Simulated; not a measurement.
**LaIn3 (Pm-3m) as a reference phase**

Aim: the relaxed structure and energy per atom of LaIn3 (Pm-3m), a reference for formation energies.

Method: plane-wave PAW DFT, r2SCAN; relaxation of a reference phase for chemical potentials; PAW set soft_1.

## (1) The starting structure

The structure is cubic, space group Pm-3m (No. 221). Conventional cell: a = 4.774 Å, b = 4.774 Å, c = 4.774 Å, α = 90.00°, β = 90.00°, γ = 90.00°. Nearest to La lie 12 In at 3.38 Å. Nearest to In lie 4 La at 3.38 Å and 8 In at 3.38 Å. Farther neighbours are not listed.

## (2) Reference phase

Lattice and positions are set free, within the symmetry that the program keeps.

r2scan/input.yaml reads:

```yaml
crystal:
  lattice:
    - [4.7740504, 0.0, 0.0]
    - [0.0, 4.7740504, 0.0]
    - [0.0, 0.0, 4.7740504]
  atoms:
    - { symbol: La, position: [0.0, 0.0, 0.0] }
    - { symbol: In, position: [0.5, 0.0, 0.5] }
    - { symbol: In, position: [0.0, 0.5, 0.5] }
    - { symbol: In, position: [0.5, 0.5, 0.0] }
basis:
  ecutwfc: 500
  xc_grid: 2
hamiltonian:
  xc: r2scan
  pseudopotentials: { kind: paw, paw: { folder: soft_1 } }
kpoints:
  mp_grid: { grid: [8, 8, 8] }
scf:
  occupations: { method: fermi_dirac, width: 0.05 }
  max_iter: 150
output:
  forces: true
  stress: true
relax:
  f_tol: 0.01
  max_steps: 60
  cell: {}
checkpoint:
  write: "../r2scan.run"
  compress: false
  write_wavefunctions: false
  write_every: 100000
```

Command:

```console
$ dft run input.yaml --threads 4 --pin off --max-ram 6594MiB --backend cpu --events-out ev --progress --plain --runs-dir out
```

Numbers of over 12 decimals in the logs are rounded to 6 here.

The log of the run:

```text
[... repeated set-up lines and file paths are left out, and long positions are rounded to six places ...]
Engine: dft, aarch64-unknown-linux-gnu
Pseudopotentials: kind: paw
Pseudopotential: La, paw, valence charge 11, recommended cutoff 500 eV (meta_gga), soft_1/La.paw
Pseudopotential: In, paw, valence charge 13, recommended cutoff 500 eV (meta_gga), soft_1/In.paw
Functional definition: r2SCAN
  parameter k0 = 0.174
  parameter k1 = 0.065
  parameter a1 = 4.9479
  exchange = r2scan_x(k0 = k0, k1 = k1, a1 = a1)
  correlation = r2scan_c
Crystal: 4 atoms, lattice volume = 108.808 Å³
Basis set: ecut = 500 eV, 2777 PW (Γ), exchange–correlation on 72×72×72 points (8 copies of the dense FFT grid, shifted against one another)
Bands: 30, of which v1, the nominal top of the filled ones, is band 25 counted from 1 (24 counted from 0)
Symmetry: 48 space group operations
Space group: Pm-3m (ITA 221), of the structure as read, at distance tolerance 4.8e-5 Å
k-points: 35 of 512
Non-local potential: La, projectors of the file, l = 0: 3, l = 1: 2, l = 2: 2, l = 3: 3
Non-local potential: In, projectors of the file, l = 0: 2, l = 1: 2, l = 2: 2, l = 3: 1
PAW form: soft (Blöchl's): semilocal exchange-correlation on the pseudo side does not see the compensation charge
PAW frozen core: La, regenerated for the run's functional (the file was generated under x = pbe(κ = 0.804, μ = 0.219515), c = pbe(β = 0.066725))
PAW frozen core: In, regenerated for the run's functional (the file was generated under x = pbe(κ = 0.804, μ = 0.219515), c = pbe(β = 0.066725))
PAW one-centre angular grid: La, 974 points (default); XC on 160 Gauss nodes
PAW one-centre angular grid: In, 590 points (default); XC on 160 Gauss nodes
Initial density: superposition of atomic densities (chi_scale 0.1, normalization cell, long waves kept (reshape's long-wave potential 0.00 eV rms))
Initial wavefunctions: pseudopotential atomic-orbital guess
Functional: x = r2scan, c = r2scan; τ floored in thin density (d = 2e-4 eV/Å³)
SCF iter   1: F=—  HF=-23103.894355 eV  |F-HF|=—  |Δ(HF+E_count)|=         —  Δρ=3.47e-2  dr2=4.38e0  dr2_τ=3.72e-2  ethr=3.10e-3  ⟨swp⟩=5.7  Hψ=4247  notcnv=0
preconditioner: auto → Kerker (q_TF=auto, 2.397 Å⁻¹)  [metal: Δε(μ)=0.036 eV  Ē_g=12.469 eV  σ=0.050 eV  W_gap=0.17  n_scr=26 (ndim 8)  ℏωp=24.7 eV  f_vac=0.000  D(μ)=2.71/eV (n_scr^D=18)]
SCF iter   2: F=—  HF=-23103.085107 eV  |F-HF|=—  |Δ(HF+E_count)|=   8.09e-1  Δρ=2.04e-2  dr2=1.26e0  dr2_τ=7.66e-3  ethr=3.10e-3  ⟨swp⟩=4.1  Hψ=2447  notcnv=0
SCF iter   3: F=—  HF=-23102.911000 eV  |F-HF|=—  |Δ(HF+E_count)|=   1.74e-1  Δρ=6.36e-3  dr2=1.63e-1  dr2_τ=2.05e-3  ethr=2.53e-3  ⟨swp⟩=3.4  Hψ=1583  notcnv=0
SCF iter   4: F=—  HF=-23102.889419 eV  |F-HF|=—  |Δ(HF+E_count)|=   2.16e-2  Δρ=2.01e-3  dr2=8.63e-3  dr2_τ=6.05e-5  ethr=3.25e-4  ⟨swp⟩=4.0  Hψ=2074  notcnv=0
SCF iter   5: F=—  HF=-23102.892077 eV  |F-HF|=—  |Δ(HF+E_count)|=   2.66e-3  Δρ=6.20e-4  dr2=5.41e-4  dr2_τ=1.35e-5  ethr=1.73e-5  ⟨swp⟩=3.2  Hψ=2097  notcnv=0
SCF iter   6: F=—  HF=-23102.892296 eV  |F-HF|=—  |Δ(HF+E_count)|=   2.19e-4  Δρ=2.28e-4  dr2=1.08e-4  dr2_τ=2.80e-6  ethr=1.08e-6  ⟨swp⟩=2.0  Hψ=2071  notcnv=0
SCF iter   7: F=—  HF=-23102.892327 eV  |F-HF|=—  |Δ(HF+E_count)|=   3.08e-5  Δρ=6.38e-5  dr2=5.16e-6  dr2_τ=1.43e-7  ethr=2.16e-7  ⟨swp⟩=2.0  Hψ=1899  notcnv=0
SCF iter   8: F=—  HF=-23102.892338 eV  |F-HF|=—  |Δ(HF+E_count)|=   1.14e-5  Δρ=1.59e-5  dr2=3.01e-7  dr2_τ=2.78e-9  ethr=1.03e-8  ⟨swp⟩=2.0  Hψ=1941  notcnv=0
SCF iter   9: F=-23102.892339 eV  HF=-23102.892338 eV  |F-HF|=8.33e-9  |Δ(HF+E_count)|=   3.34e-7  Δρ=3.67e-6  dr2=2.21e-8  dr2_τ=3.53e-10  ethr=2.00e-10  ⟨swp⟩=5.0  Hψ=3972  notcnv=0
SCF 1 converged in 9 iterations: F = -23102.892339 eV  dr2 = 2.21e-8
  greatest PAW one-centre occupation: 0.980 electrons in one spin orbital (limit 2), on the In atom at site 3 (counted from 0), in its partial waves of l = 2
relax step   1: F+E_penalty+E_count = -23102.89233850 eV  Δ(F+E_penalty+E_count) = +0.000e0 eV  max|allowed force component| = 1.324e-28 eV/Å  Δτ_max = 0.0000 Å  P = -0.222 GPa  Ω = 108.808 Å³  (9 SCF iters, dr2 threshold 1.00e-7 eV, accepted)
[... the SCF cycles and remarks between the steps are left out from here to the last step ...]
relax step   2: F+E_penalty+E_count = -23102.89263677 eV  Δ(F+E_penalty+E_count) = -2.983e-4 eV  max|allowed force component| = 1.584e-29 eV/Å  Δτ_max = 0.0000 Å  P = +0.091 GPa  Ω = 108.189 Å³  energy of the carried Pulay correction = +4.263e-5 eV  (6 SCF iters, dr2 threshold 1.23e-7 eV, accepted)
relax step   3: F+E_penalty+E_count = -23102.89267503 eV  Δ(F+E_penalty+E_count) = -3.826e-5 eV  max|allowed force component| = 5.111e-30 eV/Å  Δτ_max = 0.0000 Å  P = -0.001 GPa  Ω = 108.369 Å³  energy of the carried Pulay correction = +3.023e-5 eV  (5 SCF iters, dr2 threshold 2.08e-8 eV, accepted)
Initial wavefunctions: pseudopotential atomic-orbital guess (no wavefunctions were taken with the density)
iter 1 solved again at ethr=2.81e-9 eV; its pass at ethr=3.10e-3 eV (dr2=1.41e-6 eV) is discarded
SCF iter   1: F=—  HF=-23102.892650 eV  |F-HF|=—  |Δ(HF+E_count)|=         —  Δρ=2.93e-6  dr2=1.12e-8  dr2_τ=2.77e-9  ethr=2.81e-9  ⟨swp⟩=4.5  Hψ=8485  notcnv=0
SCF iter   2: F=—  HF=-23102.892650 eV  |F-HF|=—  |Δ(HF+E_count)|=   1.82e-7  Δρ=1.87e-6  dr2=7.13e-9  dr2_τ=1.52e-10  ethr=2.24e-11  ⟨swp⟩=2.3  Hψ=1761  notcnv=0
SCF iter   3: F=—  HF=-23102.892650 eV  |F-HF|=—  |Δ(HF+E_count)|=   2.71e-9  Δρ=5.73e-7  dr2=1.21e-9  dr2_τ=1.25e-11  ethr=1.43e-11  ⟨swp⟩=2.0  Hψ=1322  notcnv=0
SCF iter   4: F=-23102.892650 eV  HF=-23102.892650 eV  |F-HF|=1.46e-11  |Δ(HF+E_count)|=  1.53e-10  Δρ=1.86e-7  dr2=3.08e-11  dr2_τ=3.47e-12  ethr=1.00e-12  ⟨swp⟩=3.6  Hψ=4545  notcnv=0
SCF 4 converged in 4 iterations: F = -23102.892650 eV  dr2 = 3.08e-11
relax step   4: F+E_penalty+E_count = -23102.89265039 eV  Δ(F+E_penalty+E_count) = +2.463e-5 eV  max|allowed force component| = 6.525e-30 eV/Å  Δτ_max = 0.0000 Å  P = -0.001 GPa  Ω = 108.369 Å³  stress off target by 8.33e-4 GPa  SCF on the basis re-selected at this cell (its energy is not comparable with the rows above)  (4 SCF iters)
basis re-selected at this cell: Δ(F+E_penalty+E_count) = +2.463e-5 eV, ΔP = -0.000 GPa vs the last step (what re-selecting the basis moved, of the pressure what is left beyond the Pulay correction that the steps carried, after the strain that the cell walked [...]
SCF converged after 4 iterations
Free energy (F): -23102.892650 eV
Harris-Foulkes:  -23102.892650 eV  (|F-HF|=1.46e-11)
Internal energy: -23102.880170 eV  (E = F + TS)
E sigma→0 (E₀):  -23102.886410 eV
Entropy (-TS):   -0.012481 eV (-3.120 meV/atom)
Fermi energy:    11.204469 eV
--- Per-component energies (eV) ---
  E_band       = -98.091976
  E_kinetic    = 838.474168
  E_local      = -3342.400528  (includes V_loc(G=0)·N_el)
  E_nonlocal   = 1065.272756
  E_hartree    = 1341.572466
  E_xc         = -532.021404
  E_vxc        = -445.257896  (∫ρ·V_xc dr)
  E_paw        = -18139.133280  (= ΣΔE_a)
  E_vpaw       = -925.771987  (= ΣTr[D̂ρ^β])
  E_aug_tail   = -0.000254  (compensation charges beyond the density's cutoff)
  E_vtau       = 28.446933  (kinetic-family band-sum trace: ∫τ·v_τ [+ j·A + Jᵃ·Aᵃ] dr)
  E_ewald      = -4337.608965
  E_core_change = 2.964872  (= ΣΔE_core)
  E_smearing   = -0.012481  (= −TS)
  E_closure    = 0.000000  (closes the sum)
  Σ components = -23102.892650   (vs F -23102.892650, Δ=0.00e0)
--- Forces (eV/Å), atoms counted from 1 ---
  atom   1  La     0.00000000    -0.00000000    -0.00000000
  atom   2  In    -0.00000000     0.00000000     0.00000000
  atom   3  In     0.00000000     0.00000000     0.00000000
  atom   4  In    -0.00000000    -0.00000000     0.00000000
  max |Σ_I F_I| component: 7.56e-30 eV/Å
--- Stress (GPa, compression-positive) ---
       -0.000833      -0.000000      -0.000000
       -0.000000      -0.000833       0.000000
       -0.000000       0.000000      -0.000833
  P = ⅓ Tr σ = -0.0008 GPa (-0.008 kbar)
--- Relaxed structure (3 steps of the walk, 3 accepted, 1 SCFs on fresh bases) ---
  F+E_penalty+E_count = -23102.89265039 eV   max|allowed force component| = 6.525e-30 eV/Å   (the final SCF, on the basis selected at the relaxed cell)
  cell:  # Å, volume = 108.3690 Å³
    - [4.767620, 0, 0]
    - [0, 4.767620, 0.0]
    - [0, 0.0, 4.767620]
  atoms:
    - { symbol: La, position: [0, 0, 0] }
    - { symbol: In, position: [0.5, 0, 0.5] }
    - { symbol: In, position: [0, 0.5, 0.5] }
    - { symbol: In, position: [0.5, 0.5, 0] }
```

It took 14 s on 4 threads of Arm Neoverse V1, shared host; peak memory 0.54 GiB; 53 s of CPU time.

Relaxation path:

| step | energy less that of the first step (eV) | largest force component (eV/Å) | pressure (GPa) | volume (Å³) |
| --- | --- | --- | --- | --- |
| 1 | 0.0000 | 0.0000 | -0.22 | 108.81 |
| 2 | -0.0003 | 0.0000 | 0.09 | 108.19 |
| 3 | -0.0003 | 0.0000 | 0.00 | 108.37 |
| 4* | -0.0003 | 0.0000 | 0.00 | 108.37 |

Relaxation steps marked * repeat the geometry before them on a plane-wave basis chosen anew for their cell, so energy and pressure can jump there.

The run keeps the 48 symmetry operations that it works with, so distortions that break them were not tested.

| conventional cell, symmetrised | before | after | change |
| --- | --- | --- | --- |
| a (Å) | 4.774 | 4.768 | -0.1 % |
| b (Å) | 4.774 | 4.768 | -0.1 % |
| c (Å) | 4.774 | 4.768 | -0.1 % |
| volume (Å³/atom) | 27.20 | 27.09 | -0.4 % |

Final coordinates:

```xyz
4
Lattice="4.7676 0.0000 0.0000 0.0000 4.7676 0.0000 0.0000 0.0000 4.7676" Properties=species:S:1:pos:R:3 pbc="T T T"
La    0.0000    0.0000    0.0000
In    2.3838    0.0000    2.3838
In    0.0000    2.3838    2.3838
In    2.3838    2.3838    0.0000
```

This step gave:

* energy per atom on the program's zero: -5775.7216 eV

The cell shrank by 0.4 % in volume.

## (3) Summary of results

```yaml
formation_energy_from_la_dhcp_and_in_body_centred_tetragonal: -0.592 eV/atom
volume_per_atom_start_and_end: 27.20 and 27.09 Å³
cell_vectors_at_the_end_lengths: 4.768, 4.768, 4.768 Å
```

The cell shrank by 0.4 % in volume. The energy per atom is on the program's own zero and has a meaning only in differences between runs alike.

[Logs are printed without paths, hosts, clocks, repeated set-up lines and the standing remarks that a program may print on its own settings, such as how far it seeks lower states.]

[Elemental Th, Pa, Ac and Ra were run at their measured lattice, without relaxation.]

[Hosts, paths, dates, database ids (printed as entryN), source tags and the programs' standing remarks are cut or masked in the printed files.]
